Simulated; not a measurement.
## The antisite Ca_Mg (site 1) in CaMg3Si4O12 (C2) at charge −1

One charge state (−1) of a antisite in CaMg3Si4O12 (C2), run in a cell of 80 host atoms with 1 Mg taken out and 1 Ca put in.

Program: an electronic-structure code. Level of theory: plane-wave PAW DFT, PBEsol; relaxation and single points of a defect supercell at fixed charge in a uniform background. Results are calculated unless marked as measured.

### 1. Set-up

The cell holds 80 atoms: 5 Ca, 11 Mg, 16 Si and 48 O. Its edges and angles: a = 10.321 Å, b = 9.607 Å, c = 13.176 Å, α = 51.0°, β = 61.9°, γ = 82.7°. It derives from CaMg3Si4O12 (space group C2). Nearest the centre at fractional (0.548, 0.452, 0.548): Ca12 at 0.00 Å, O64 at 2.02 Å, O60 at 2.02 Å, O35 at 2.07 Å, O38 at 2.07 Å, O46 at 2.16 Å, O43 at 2.16 Å, Mg6 at 3.11 Å. The cell carries charge −1.

Known beforehand: the electronic dielectric constant, principal values (2.94, 2.96, 3.04), and the static one, principal values (7.02, 8.02, 8.51), from a response run on this crystal (DFPT, PBEsol) at that run's own cell.

The cell's shortest repeat is 9.6 Å.

Spin is on, and the cell's moment is fixed at 1 μB.

### 2. Geometry, PBEsol

Random displacements of about 0.05 Å break the site symmetry at the start, so that the relaxation can reach a distorted minimum if there is one. Forces are taken at one point at (¼, ¼, ¼). The cell holds 1 electron more than the neutral one, with a uniform background that keeps it neutral on the whole. The electron count is odd, so at least one spin is unpaired; this run locks the moment at 1 μB.

Contents of qm1_M1.relax/input.yaml:

```yaml
crystal:
  lattice:
    - [-1.56522574, 8.88673613, 5.01060885]
    - [8.16220748, 0.0, 5.06687067]
    - [9.72743322, 8.88673613, 0.05626182]
  atoms:
    - { symbol: Ca, position: [0.40057932, 0.09942068, 0.40057932] }
    - { symbol: Ca, position: [0.40057932, 0.09942068, 0.90057932] }
    - { symbol: Ca, position: [0.90057932, 0.59942068, 0.40057932] }
    - { symbol: Ca, position: [0.90057932, 0.59942068, 0.90057932] }
    - { symbol: Mg, position: [0.20434025, 0.29565975, 0.20434025] }
    - { symbol: Mg, position: [0.20434025, 0.29565975, 0.70434025] }
    - { symbol: Mg, position: [0.70434025, 0.79565975, 0.20434025] }
    - { symbol: Mg, position: [0.70434025, 0.79565975, 0.70434025] }
    - { symbol: Mg, position: [0.04814516, 0.95185484, 0.04814516] }
    - { symbol: Mg, position: [0.04814516, 0.95185484, 0.54814516] }
    - { symbol: Mg, position: [0.54814516, 0.45185484, 0.04814516] }
    - { symbol: Mg, position: [0.54814516, 0.45185484, 0.54814516] }
    - { symbol: Mg, position: [0.37229638, 0.62770362, 0.37229638] }
    - { symbol: Mg, position: [0.37229638, 0.62770362, 0.87229638] }
    - { symbol: Mg, position: [0.87229638, 0.12770362, 0.37229638] }
    - { symbol: Mg, position: [0.87229638, 0.12770362, 0.87229638] }
    - { symbol: Si, position: [0.14703778, 0.34875196, 0.44414835] }
    - { symbol: Si, position: [0.14703778, 0.34875196, 0.94414835] }
    - { symbol: Si, position: [0.64703778, 0.84875196, 0.44414835] }
    - { symbol: Si, position: [0.64703778, 0.84875196, 0.94414835] }
    - { symbol: Si, position: [0.44414835, 0.06006191, 0.14703778] }
    - { symbol: Si, position: [0.44414835, 0.06006191, 0.64703778] }
    - { symbol: Si, position: [0.94414835, 0.56006191, 0.14703778] }
    - { symbol: Si, position: [0.94414835, 0.56006191, 0.64703778] }
    - { symbol: Si, position: [0.10340743, 0.90791398, 0.30247224] }
    - { symbol: Si, position: [0.10340743, 0.90791398, 0.80247224] }
    - { symbol: Si, position: [0.60340743, 0.40791398, 0.30247224] }
    - { symbol: Si, position: [0.60340743, 0.40791398, 0.80247224] }
    - { symbol: Si, position: [0.30247224, 0.68620635, 0.10340743] }
    - { symbol: Si, position: [0.30247224, 0.68620635, 0.60340743] }
    - { symbol: Si, position: [0.80247224, 0.18620635, 0.10340743] }
    - { symbol: Si, position: [0.80247224, 0.18620635, 0.60340743] }
    - { symbol: O, position: [0.18391684, 0.2127018, 0.4063647] }
    - { symbol: O, position: [0.18391684, 0.2127018, 0.9063647] }
    - { symbol: O, position: [0.68391684, 0.7127018, 0.4063647] }
    - { symbol: O, position: [0.68391684, 0.7127018, 0.9063647] }
    - { symbol: O, position: [0.4063647, 0.19701666, 0.18391684] }
    - { symbol: O, position: [0.4063647, 0.19701666, 0.68391684] }
    - { symbol: O, position: [0.9063647, 0.69701666, 0.18391684] }
    - { symbol: O, position: [0.9063647, 0.69701666, 0.68391684] }
    - { symbol: O, position: [0.06554872, 0.04019463, 0.3446763] }
    - { symbol: O, position: [0.06554872, 0.04019463, 0.8446763] }
    - { symbol: O, position: [0.56554872, 0.54019463, 0.3446763] }
    - { symbol: O, position: [0.56554872, 0.54019463, 0.8446763] }
    - { symbol: O, position: [0.3446763, 0.54958035, 0.06554872] }
    - { symbol: O, position: [0.3446763, 0.54958035, 0.56554872] }
    - { symbol: O, position: [0.8446763, 0.04958035, 0.06554872] }
    - { symbol: O, position: [0.8446763, 0.04958035, 0.56554872] }
    - { symbol: O, position: [0.23958827, 0.37304052, 0.00408905] }
    - { symbol: O, position: [0.23958827, 0.37304052, 0.50408905] }
    - { symbol: O, position: [0.73958827, 0.87304052, 0.00408905] }
    - { symbol: O, position: [0.73958827, 0.87304052, 0.50408905] }
    - { symbol: O, position: [0.00408905, 0.38328216, 0.23958827] }
    - { symbol: O, position: [0.00408905, 0.38328216, 0.73958827] }
    - { symbol: O, position: [0.50408905, 0.88328216, 0.23958827] }
    - { symbol: O, position: [0.50408905, 0.88328216, 0.73958827] }
    - { symbol: O, position: [0.01344268, 0.90595329, 0.23249688] }
    - { symbol: O, position: [0.01344268, 0.90595329, 0.73249688] }
    - { symbol: O, position: [0.51344268, 0.40595329, 0.23249688] }
    - { symbol: O, position: [0.51344268, 0.40595329, 0.73249688] }
    - { symbol: O, position: [0.23249688, 0.84810715, 0.01344268] }
    - { symbol: O, position: [0.23249688, 0.84810715, 0.51344268] }
    - { symbol: O, position: [0.73249688, 0.34810715, 0.01344268] }
    - { symbol: O, position: [0.73249688, 0.34810715, 0.51344268] }
    - { symbol: O, position: [0.45978569, 0.79368823, 0.05974129] }
    - { symbol: O, position: [0.45978569, 0.79368823, 0.55974129] }
    - { symbol: O, position: [0.95978569, 0.29368823, 0.05974129] }
    - { symbol: O, position: [0.95978569, 0.29368823, 0.55974129] }
    - { symbol: O, position: [0.05974129, 0.68678478, 0.45978569] }
    - { symbol: O, position: [0.05974129, 0.68678478, 0.95978569] }
    - { symbol: O, position: [0.55974129, 0.18678478, 0.45978569] }
    - { symbol: O, position: [0.55974129, 0.18678478, 0.95978569] }
    - { symbol: O, position: [0.28693546, 0.96796815, 0.1809872] }
    - { symbol: O, position: [0.28693546, 0.96796815, 0.6809872] }
    - { symbol: O, position: [0.78693546, 0.46796815, 0.1809872] }
    - { symbol: O, position: [0.78693546, 0.46796815, 0.6809872] }
    - { symbol: O, position: [0.1809872, 0.56410919, 0.28693546] }
    - { symbol: O, position: [0.1809872, 0.56410919, 0.78693546] }
    - { symbol: O, position: [0.6809872, 0.06410919, 0.28693546] }
    - { symbol: O, position: [0.6809872, 0.06410919, 0.78693546] }
  supercell: [1, 1, 1]
  defects: [{ substitution: { at: 11, symbol: Ca } }]
total_charge: -1
basis:
  ecutwfc: 420
  xc_grid: 2
hamiltonian:
  xc: pbesol
kpoints:
  mp_grid: { grid: [1, 1, 1], shift: [0.25, 0.25, 0.25] }
magnetization:
  spin_polarized: true
  initial_magnetization: 1
  spin_locking: { lock_magnetization: hard }
scf:
  occupations: { method: fixed }
  max_iter: 60
output:
  forces: true
  charged_corrections:
    epsilon: [[2.95, 0.0, 0.03], [0.0, 2.96, 0.0], [0.03, 0.0, 3.03]]
    static_epsilon: [[8.32, 0.0, -0.49], [0.0, 8.02, 0.0], [-0.49, 0.0, 7.21]]
relax:
  f_tol: 0.02
  max_steps: 80
  random_displacement: { amplitude: 0.05, seed: 351 }
checkpoint:
  write: "../qm1_M1.relax.run"
  compress: false
  write_wavefunctions: true
  write_every: 100000
```

Started as:

```console
> dft run input.yaml --threads 4 --pin off --max-ram 7536MiB --backend cpu --events-out ev --progress --plain --runs-dir out
```

Numbers of over 12 decimals in the logs are rounded to 6 here.

What it wrote:

```text
[... repeated set-up lines and file paths are left out, and long positions are rounded to six places ...]
Engine: dft, aarch64-unknown-linux-gnu
Pseudopotentials: kind: paw
Pseudopotential: Ca, paw, valence charge 10, recommended cutoff 420 eV (normal), Ca.paw
Pseudopotential: Mg, paw, valence charge 10, recommended cutoff 420 eV (normal), Mg.paw
Pseudopotential: Si, paw, valence charge 4, recommended cutoff 420 eV (normal), Si.paw
Pseudopotential: O, paw, valence charge 6, recommended cutoff 420 eV (normal), O.paw
Functional definition: PBEsol
  exchange = pbesol_x
  correlation = pbesol_c
Crystal: 80 atoms, lattice volume = 867.851 Å³
Basis set: ecut = 420 eV, 16945 PW (Γ), exchange–correlation on 144×144×180 points (8 copies of the dense FFT grid, shifted against one another)
Bands: 337, of which v1, the nominal top of the filled ones, is band 257 counted from 1 (256 counted from 0)
Symmetry: 1 space group operations
k-points: 1
Non-local potential: Ca, projectors of the file, l = 0: 3, l = 1: 2, l = 2: 2
Non-local potential: Mg, projectors of the file, l = 0: 3, l = 1: 2, l = 2: 1
Non-local potential: Si, projectors of the file, l = 0: 2, l = 1: 2, l = 2: 2
Non-local potential: O, projectors of the file, l = 0: 2, l = 1: 2, l = 2: 1
PAW form: soft (Blöchl's): semilocal exchange-correlation on the pseudo side does not see the compensation charge
PAW frozen core: Ca, regenerated for the run's functional, and the local potential with it (the file was generated under x = pbe(κ = 0.804, μ = 0.219515), c = pbe(β = 0.066725))
PAW frozen core: Mg, regenerated for the run's functional, and the local potential with it (the file was generated under x = pbe(κ = 0.804, μ = 0.219515), c = pbe(β = 0.066725))
PAW frozen core: Si, regenerated for the run's functional, and the local potential with it (the file was generated under x = pbe(κ = 0.804, μ = 0.219515), c = pbe(β = 0.066725))
PAW frozen core: O, regenerated for the run's functional, and the local potential with it (the file was generated under x = pbe(κ = 0.804, μ = 0.219515), c = pbe(β = 0.066725))
PAW one-centre angular grid: Ca, 110 points (default); XC on 64 Gauss nodes
PAW one-centre angular grid: Mg, 110 points (default); XC on 64 Gauss nodes
PAW one-centre angular grid: Si, 110 points (default); XC on 64 Gauss nodes
PAW one-centre angular grid: O, 110 points (default); XC on 64 Gauss nodes
Initial density: superposition of atomic densities (chi_scale 0.1, normalization cell, long waves kept (reshape's long-wave potential 0.20 eV rms))
Starting moments: Σ|m| = 1 μB on 80 of 80 sites
Initial wavefunctions: pseudopotential atomic-orbital guess
Functional: x = pbesol(κ = 0.804, μ = 0.123457), c = pbesol(β = 0.046)
SCF iter   1: F=—  HF=-67002.472224 eV  |F-HF|=—  |Δ(HF+E_count)|=         —  Δρ=4.79e-2 (↑4.79e-2 ↓4.63e-2)  dr2=1.29e2  dr2_m=1.77e-1  M=1.000 μB ∫|m|=1.044 μB  β_m=0.30  ethr=3.10e-3  ⟨swp⟩=9.0  Hψ=2782  notcnv=0  defer=156
preconditioner: auto → Resta (q_TF=auto, 2.499 Å⁻¹)  ε∞=3.4  [insulator: Δε(μ)=0.161 eV  Ē_g=15.929 eV  n_scr=224 (ndim 8)  ℏωp=24.7 eV  f_vac=0.000  ε∞_Penn≈3.4]
spin=Collinear: Resta preconditioning applied to the charge; magnetization (m = ρ↑ − ρ↓) channel mixes plain (no charge-response kernel on spin).
SCF iter   2: F=—  HF=-66976.927077 eV  |F-HF|=—  |Δ(HF+E_count)|=    2.55e1  Δρ=2.94e-2 (↑2.87e-2 ↓2.94e-2)  dr2=4.58e1  dr2_m=2.56e-2  M=1.000 μB ∫|m|=1.007 μB  β_m=0.49  ethr=3.10e-3  ⟨swp⟩=6.0  Hψ=1154  notcnv=0  defer=157
SCF iter   3: F=—  HF=-66963.922413 eV  |F-HF|=—  |Δ(HF+E_count)|=    1.30e1  Δρ=1.03e-2 (↑1.03e-2 ↓1.03e-2)  dr2=4.26e0  dr2_m=1.69e-2  M=1.000 μB ∫|m|=1.025 μB  β_m=0.56  ethr=3.10e-3  ⟨swp⟩=5.5  Hψ=1250  notcnv=0  defer=155
SCF iter   4: F=—  HF=-66962.940532 eV  |F-HF|=—  |Δ(HF+E_count)|=   9.82e-1  Δρ=3.66e-3 (↑3.66e-3 ↓3.34e-3)  dr2=4.88e-1  dr2_m=6.37e-3  M=1.000 μB ∫|m|=1.036 μB  β_m=0.68  ethr=8.31e-4  ⟨swp⟩=4.0  Hψ=1137  notcnv=0  defer=156
SCF iter   5: F=—  HF=-66962.884392 eV  |F-HF|=—  |Δ(HF+E_count)|=   5.61e-2  Δρ=1.39e-3 (↑1.39e-3 ↓1.29e-3)  dr2=5.33e-2  dr2_m=6.70e-4  M=1.000 μB ∫|m|=1.037 μB  β_m=0.70  ethr=9.51e-5  ⟨swp⟩=4.5  Hψ=978  notcnv=0  defer=157
SCF iter   6: F=—  HF=-66962.884667 eV  |F-HF|=—  |Δ(HF+E_count)|=   2.75e-4  Δρ=5.38e-4 (↑5.38e-4 ↓5.26e-4)  dr2=8.56e-3  dr2_m=3.35e-5  M=1.000 μB ∫|m|=1.036 μB  β_m=0.71  ethr=1.04e-5  ⟨swp⟩=4.5  Hψ=991  notcnv=0  defer=157
SCF iter   7: F=—  HF=-66962.885391 eV  |F-HF|=—  |Δ(HF+E_count)|=   7.24e-4  Δρ=2.06e-4 (↑2.03e-4 ↓2.06e-4)  dr2=1.13e-3  dr2_m=1.26e-6  M=1.000 μB ∫|m|=1.036 μB  β_m=0.70  ethr=1.67e-6  ⟨swp⟩=2.0  Hψ=1009  notcnv=0  defer=157
SCF iter   8: F=—  HF=-66962.885509 eV  |F-HF|=—  |Δ(HF+E_count)|=   1.18e-4  Δρ=6.03e-5 (↑6.03e-5 ↓5.95e-5)  dr2=1.02e-4  dr2_m=1.32e-7  M=1.000 μB ∫|m|=1.036 μB  β_m=0.75  ethr=2.21e-7  ⟨swp⟩=3.0  Hψ=867  notcnv=0  defer=157
SCF iter   9: F=—  HF=-66962.885540 eV  |F-HF|=—  |Δ(HF+E_count)|=   3.10e-5  Δρ=2.12e-5 (↑2.11e-5 ↓2.12e-5)  dr2=1.28e-5  dr2_m=1.01e-8  M=1.000 μB ∫|m|=1.036 μB  β_m=0.72  ethr=1.98e-8  ⟨swp⟩=3.0  Hψ=944  notcnv=0  defer=157
SCF iter  10: F=-66962.885540 eV  HF=-66962.885541 eV  |F-HF|=1.53e-7  |Δ(HF+E_count)|=   7.46e-7  Δρ=8.30e-6 (↑8.30e-6 ↓8.20e-6)  dr2=1.96e-6  dr2_m=4.19e-9  M=1.000 μB ∫|m|=1.036 μB  ethr=1.95e-9  ⟨swp⟩=4.5  Hψ=1705  notcnv=0
SCF 1 converged in 10 iterations: F = -66962.885540 eV  dr2 = 1.96e-6
  greatest PAW one-centre occupation: 1.000 electrons in one spin orbital (limit 2), on the Mg atom at site 9 (counted from 0), in its partial waves of l = 0
relax step   1: F+E_penalty+E_count = -66962.88554047 eV  Δ(F+E_penalty+E_count) = +0.000e0 eV  max|allowed force component| = 4.550e0 eV/Å  Δτ_max = 0.0000 Å  (10 SCF iters, dr2 threshold 1.00e-5 eV, accepted)
[... the SCF cycles and remarks between the steps are left out from here to the last step ...]
relax step   2: F+E_penalty+E_count = -66965.24808092 eV  Δ(F+E_penalty+E_count) = -2.363e0 eV  max|allowed force component| = 2.249e0 eV/Å  Δτ_max = 0.1244 Å  (5 SCF iters, dr2 threshold 1.00e-4 eV, accepted)
relax step   3: F+E_penalty+E_count = -66966.27370518 eV  Δ(F+E_penalty+E_count) = -1.026e0 eV  max|allowed force component| = 3.223e-1 eV/Å  Δτ_max = 0.1176 Å  (6 SCF iters, dr2 threshold 1.00e-4 eV, accepted)
relax step   4: F+E_penalty+E_count = -66966.30837542 eV  Δ(F+E_penalty+E_count) = -3.467e-2 eV  max|allowed force component| = 1.307e-1 eV/Å  Δτ_max = 0.0410 Å  (6 SCF iters, dr2 threshold 6.49e-6 eV, accepted)
relax step   5: F+E_penalty+E_count = -66966.31702836 eV  Δ(F+E_penalty+E_count) = -8.653e-3 eV  max|allowed force component| = 9.188e-2 eV/Å  Δτ_max = 0.0391 Å  (7 SCF iters, dr2 threshold 1.07e-6 eV, accepted)
relax step   6: F+E_penalty+E_count = -66966.31902008 eV  Δ(F+E_penalty+E_count) = -1.992e-3 eV  max|allowed force component| = 1.320e-2 eV/Å  Δτ_max = 0.0099 Å  (5 SCF iters, dr2 threshold 1.39e-6 eV, accepted)
iter 1 solved again at ethr=1.04e-10 eV; its pass at ethr=3.10e-3 eV (dr2=5.35e-7 eV) is discarded
SCF iter   1: F=—  HF=-66966.319020 eV  |F-HF|=—  |Δ(HF+E_count)|=         —  Δρ=4.22e-6 (↑4.19e-6 ↓4.22e-6)  dr2=5.35e-7  dr2_m=8.84e-10  M=1.000 μB ∫|m|=1.036 μB  β_m=0.30  ethr=1.04e-10  ⟨swp⟩=1.0  Hψ=1516  notcnv=0  defer=153
SCF iter   2: F=—  HF=-66966.319020 eV  |F-HF|=—  |Δ(HF+E_count)|=  4.37e-11  Δρ=2.67e-6 (↑2.64e-6 ↓2.67e-6)  dr2=2.36e-7  dr2_m=5.17e-10  M=1.000 μB ∫|m|=1.036 μB  β_m=0.52  ethr=1.04e-10  ⟨swp⟩=2.0  Hψ=559  notcnv=0  defer=153
SCF iter   3: F=-66966.319020 eV  HF=-66966.319020 eV  |F-HF|=1.04e-8  |Δ(HF+E_count)|=   6.37e-8  Δρ=1.04e-6 (↑1.02e-6 ↓1.04e-6)  dr2=4.33e-8  dr2_m=8.44e-11  M=1.000 μB ∫|m|=1.036 μB  ethr=1.95e-11  ⟨swp⟩=1.0  Hψ=1694  notcnv=0
SCF 7 converged in 3 iterations: F = -66966.319020 eV  dr2 = 4.33e-8
relax step   7: F+E_penalty+E_count = -66966.31902026 eV  Δ(F+E_penalty+E_count) = -1.838e-7 eV  max|allowed force component| = 1.324e-2 eV/Å  Δτ_max = 0.0000 Å  (3 SCF iters, accepted)
NSCF: frozen V_eff on 1 k-points
the band table was solved once a step of the walk had ended and its energy, with any forces and stress, was formed, with the checks that follow a solve (3097 applications of the Hamiltonian). They found nothing against the state; [...]
SCF converged after 3 iterations
Magnetization: 1.0000 μB (257.0000 up, 256.0000 down)
Absolute magnetization: 1.0366 μB (∫|ρ↑−ρ↓|, with the PAW one-centre terms)
Spin contamination: 0.0004 ħ² per cell (⟨S²⟩ above its minimum at these occupations)
Per-site moments (μB) at R_I (Å): [(0.00283652, 0.928703), (0.0032102, 0.933234), (0.00316298, 0.933109), [... 77 left out ...]
Free energy (F): -66966.319020 eV
Harris-Foulkes:  -66966.319020 eV  (|F-HF|=1.04e-8)
Internal energy: -66966.319020 eV  (E = F + TS)
E sigma→0 (E₀):  -66966.319020 eV
Fermi energy:    10.904557 (↑ 10.904557, ↓ 5.773533) eV
--- Per-component energies (eV) ---
  E_band       = -4531.719950
  E_kinetic    = 11523.936354
  E_local      = -38870.169471  (includes V_loc(G=0)·N_el)
  E_nonlocal   = 4087.999695
  E_hartree    = 13864.432973
  E_xc         = -5441.994314
  E_vxc        = -6598.222209  (∫ρ·V_xc dr)
  E_paw        = -22603.957496  (= ΣΔE_a)
  E_vpaw       = -2404.252096  (= ΣTr[D̂ρ^β])
  E_aug_tail   = 0.121175  (compensation charges beyond the density's cutoff)
  E_ewald      = -29530.128183
  E_core_change = 3.440247  (= ΣΔE_core)
  E_smearing   = -0.000000  (= −TS)
  E_closure    = 0.000000  (closes the sum)
  E_deformation_potential = -15.704678  (in the stress; not in F)
  Σ components = -66966.319020   (vs F -66966.319020, Δ=0.00e0)
--- Forces (eV/Å), atoms counted from 1 ---
  atom   1  Ca    -0.00204796     0.00294507    -0.00294327
  atom   2  Ca    -0.00003063    -0.00016564    -0.00088929
  [... 3 atoms left out ...]
  atom   6  Mg     0.00035583     0.00047228     0.00205851
  atom   7  Mg    -0.00082621     0.00147653    -0.00221528
  [... 4 atoms left out ...]
  atom  12  Ca    -0.00075941    -0.01324356    -0.00065516
  atom  13  Mg     0.00256227     0.01050799     0.00081486
  [... 21 atoms left out ...]
  atom  35  O     -0.00023936     0.00048649     0.00428227
  [... 2 atoms left out ...]
  atom  38  O      0.00379042     0.00316271     0.00089647
  [... 4 atoms left out ...]
  atom  43  O     -0.00260320     0.00025946     0.00239995
  [... 2 atoms left out ...]
  atom  46  O      0.00198083    -0.00025151    -0.00213549
  [... 13 atoms left out ...]
  atom  60  O      0.00233511     0.00636620     0.00009670
  [... 3 atoms left out ...]
  atom  64  O      0.00031605     0.00366692     0.00050335
  [... 16 atoms left out ...]
  max |Σ_I F_I| component: 6.29e-5 eV/Å
--- Charged-cell corrections in eV (Makov–Payne, q = -1.000 e, ε = [[8.320, 0.000, -0.490], [0.000, 8.020, 0.000], [-0.490, 0.000, 7.210]]) ---
  F (periodic)     = -66966.319020  (uncorrected; the corrections below are reported, never added to it)
  E_corr1          = +0.277402  (monopole, q²α_M/2ε̄L, of the cell on which ε is isotropic)
  F Makov-Payne    = -66966.041619  (F + E_corr1; no measured alignment; for a localised charge, not one spread in a band: unchecked)
  no potential alignment in this run, which stands beside a crystal: run the host's input off dft write-host-input, and read the two finished runs by dft place-levels (neither reads a slab, a wire or a sheet, whose cell leaves a vacuum)
--- Band table (eV) ---
  k-point 0 ↑: bands = ["-66.7245", "-66.6740", "-66.6714", "-66.6640", [... 329 left out ...] "16.7887", "16.8741", "16.9062", "16.9461"]
  k-point 0 ↓: bands = ["-66.7151", "-66.6645", "-66.6618", "-66.6560", [... 329 left out ...] "16.8222", "16.9122", "16.9531", "16.9855"]
--- Relaxed structure (7 steps of the walk, 7 accepted, 0 SCFs on fresh bases) ---
  F+E_penalty+E_count = -66966.31902026 eV   max|allowed force component| = 1.324e-2 eV/Å
  atoms:
    - { symbol: Ca, position: [0.400450, 0.099430, 0.401038] }
    - { symbol: Ca, position: [0.392728, 0.093526, 0.911345] }
    [... 3 atoms left out ...]
    - { symbol: Mg, position: [0.198994, 0.294073, 0.705898] }
    - { symbol: Mg, position: [0.705209, 0.801102, 0.199732] }
    [... 4 atoms left out ...]
    - { symbol: Ca, position: [0.547772, 0.451998, 0.548495] }
    - { symbol: Mg, position: [0.367151, 0.632524, 0.367853] }
    [... 21 atoms left out ...]
    - { symbol: O, position: [0.700269, 0.730385, 0.393018] }
    [... 2 atoms left out ...]
    - { symbol: O, position: [0.392453, 0.176500, 0.700922] }
    [... 4 atoms left out ...]
    - { symbol: O, position: [0.564251, 0.552481, 0.330542] }
    [... 2 atoms left out ...]
    - { symbol: O, position: [0.329752, 0.552859, 0.564945] }
    [... 13 atoms left out ...]
    - { symbol: O, position: [0.501913, 0.398377, 0.751008] }
    [... 3 atoms left out ...]
    - { symbol: O, position: [0.750283, 0.348930, 0.502564] }
    [... 16 atoms left out ...]
```

The job ended after 2.8 min (4 threads of Arm Neoverse V2, shared host; peak memory 3.4 GiB; 11 min of CPU time).

Relaxation path:

| step | energy less that of the first step (eV) | largest force component (eV/Å) |
| --- | --- | --- |
| 1 | 0.0000 | 4.5505 |
| 2 | -2.3625 | 2.2487 |
| 3 | -3.3882 | 0.3223 |
| 4 | -3.4228 | 0.1307 |
| 5 | -3.4315 | 0.0919 |
| 6 | -3.4335 | 0.0132 |
| 7 | -3.4335 | 0.0132 |

The atoms that moved most (Å, from the sites as typed, ahead of the random displacement, the mean shift of all atoms taken out):

| atom | dx | dy | dz | length |
| --- | --- | --- | --- | --- |
| O35 | -0.015 | 0.031 | 0.172 | 0.175 |
| O38 | 0.016 | 0.032 | -0.172 | 0.175 |
| O60 | 0.132 | 0.066 | -0.094 | 0.175 |
| O64 | -0.131 | 0.065 | 0.094 | 0.174 |
| O46 | 0.040 | -0.134 | -0.057 | 0.151 |
| O43 | -0.039 | -0.133 | 0.056 | 0.150 |
| Ca3 | -0.065 | 0.030 | 0.067 | 0.099 |
| Ca2 | 0.065 | 0.030 | -0.067 | 0.098 |

The largest force component ends at 0.0132 eV/Å, within the tolerance of 0.02 eV/Å. The energy fell by 3.43 eV, counted from the randomly displaced start.

Neighbours of Ca12 at the end:

| atom | distance (Å) |
| --- | --- |
| O60 | 2.180 |
| O64 | 2.180 |
| O35 | 2.228 |
| O38 | 2.228 |
| O43 | 2.302 |
| O46 | 2.302 |
| Mg7 | 3.155 |
| Mg6 | 3.156 |
| Mg13 | 3.210 |

(Part 1 of 3 ends here.)

[Logs are printed without paths, hosts, clocks, repeated set-up lines and the standing remarks that a program may print on its own settings, such as how far it seeks lower states.]

[Hosts, paths, dates, database ids (printed as entryN), source tags and the programs' standing remarks are cut or masked in the printed files.]

[A defect's name tells the site on which it was built; relaxed atoms can leave that site.]

[For some hosts the program warned that the k-mesh of the response run may be too coarse for force constants and the static dielectric constant; such warnings are not shown here.]
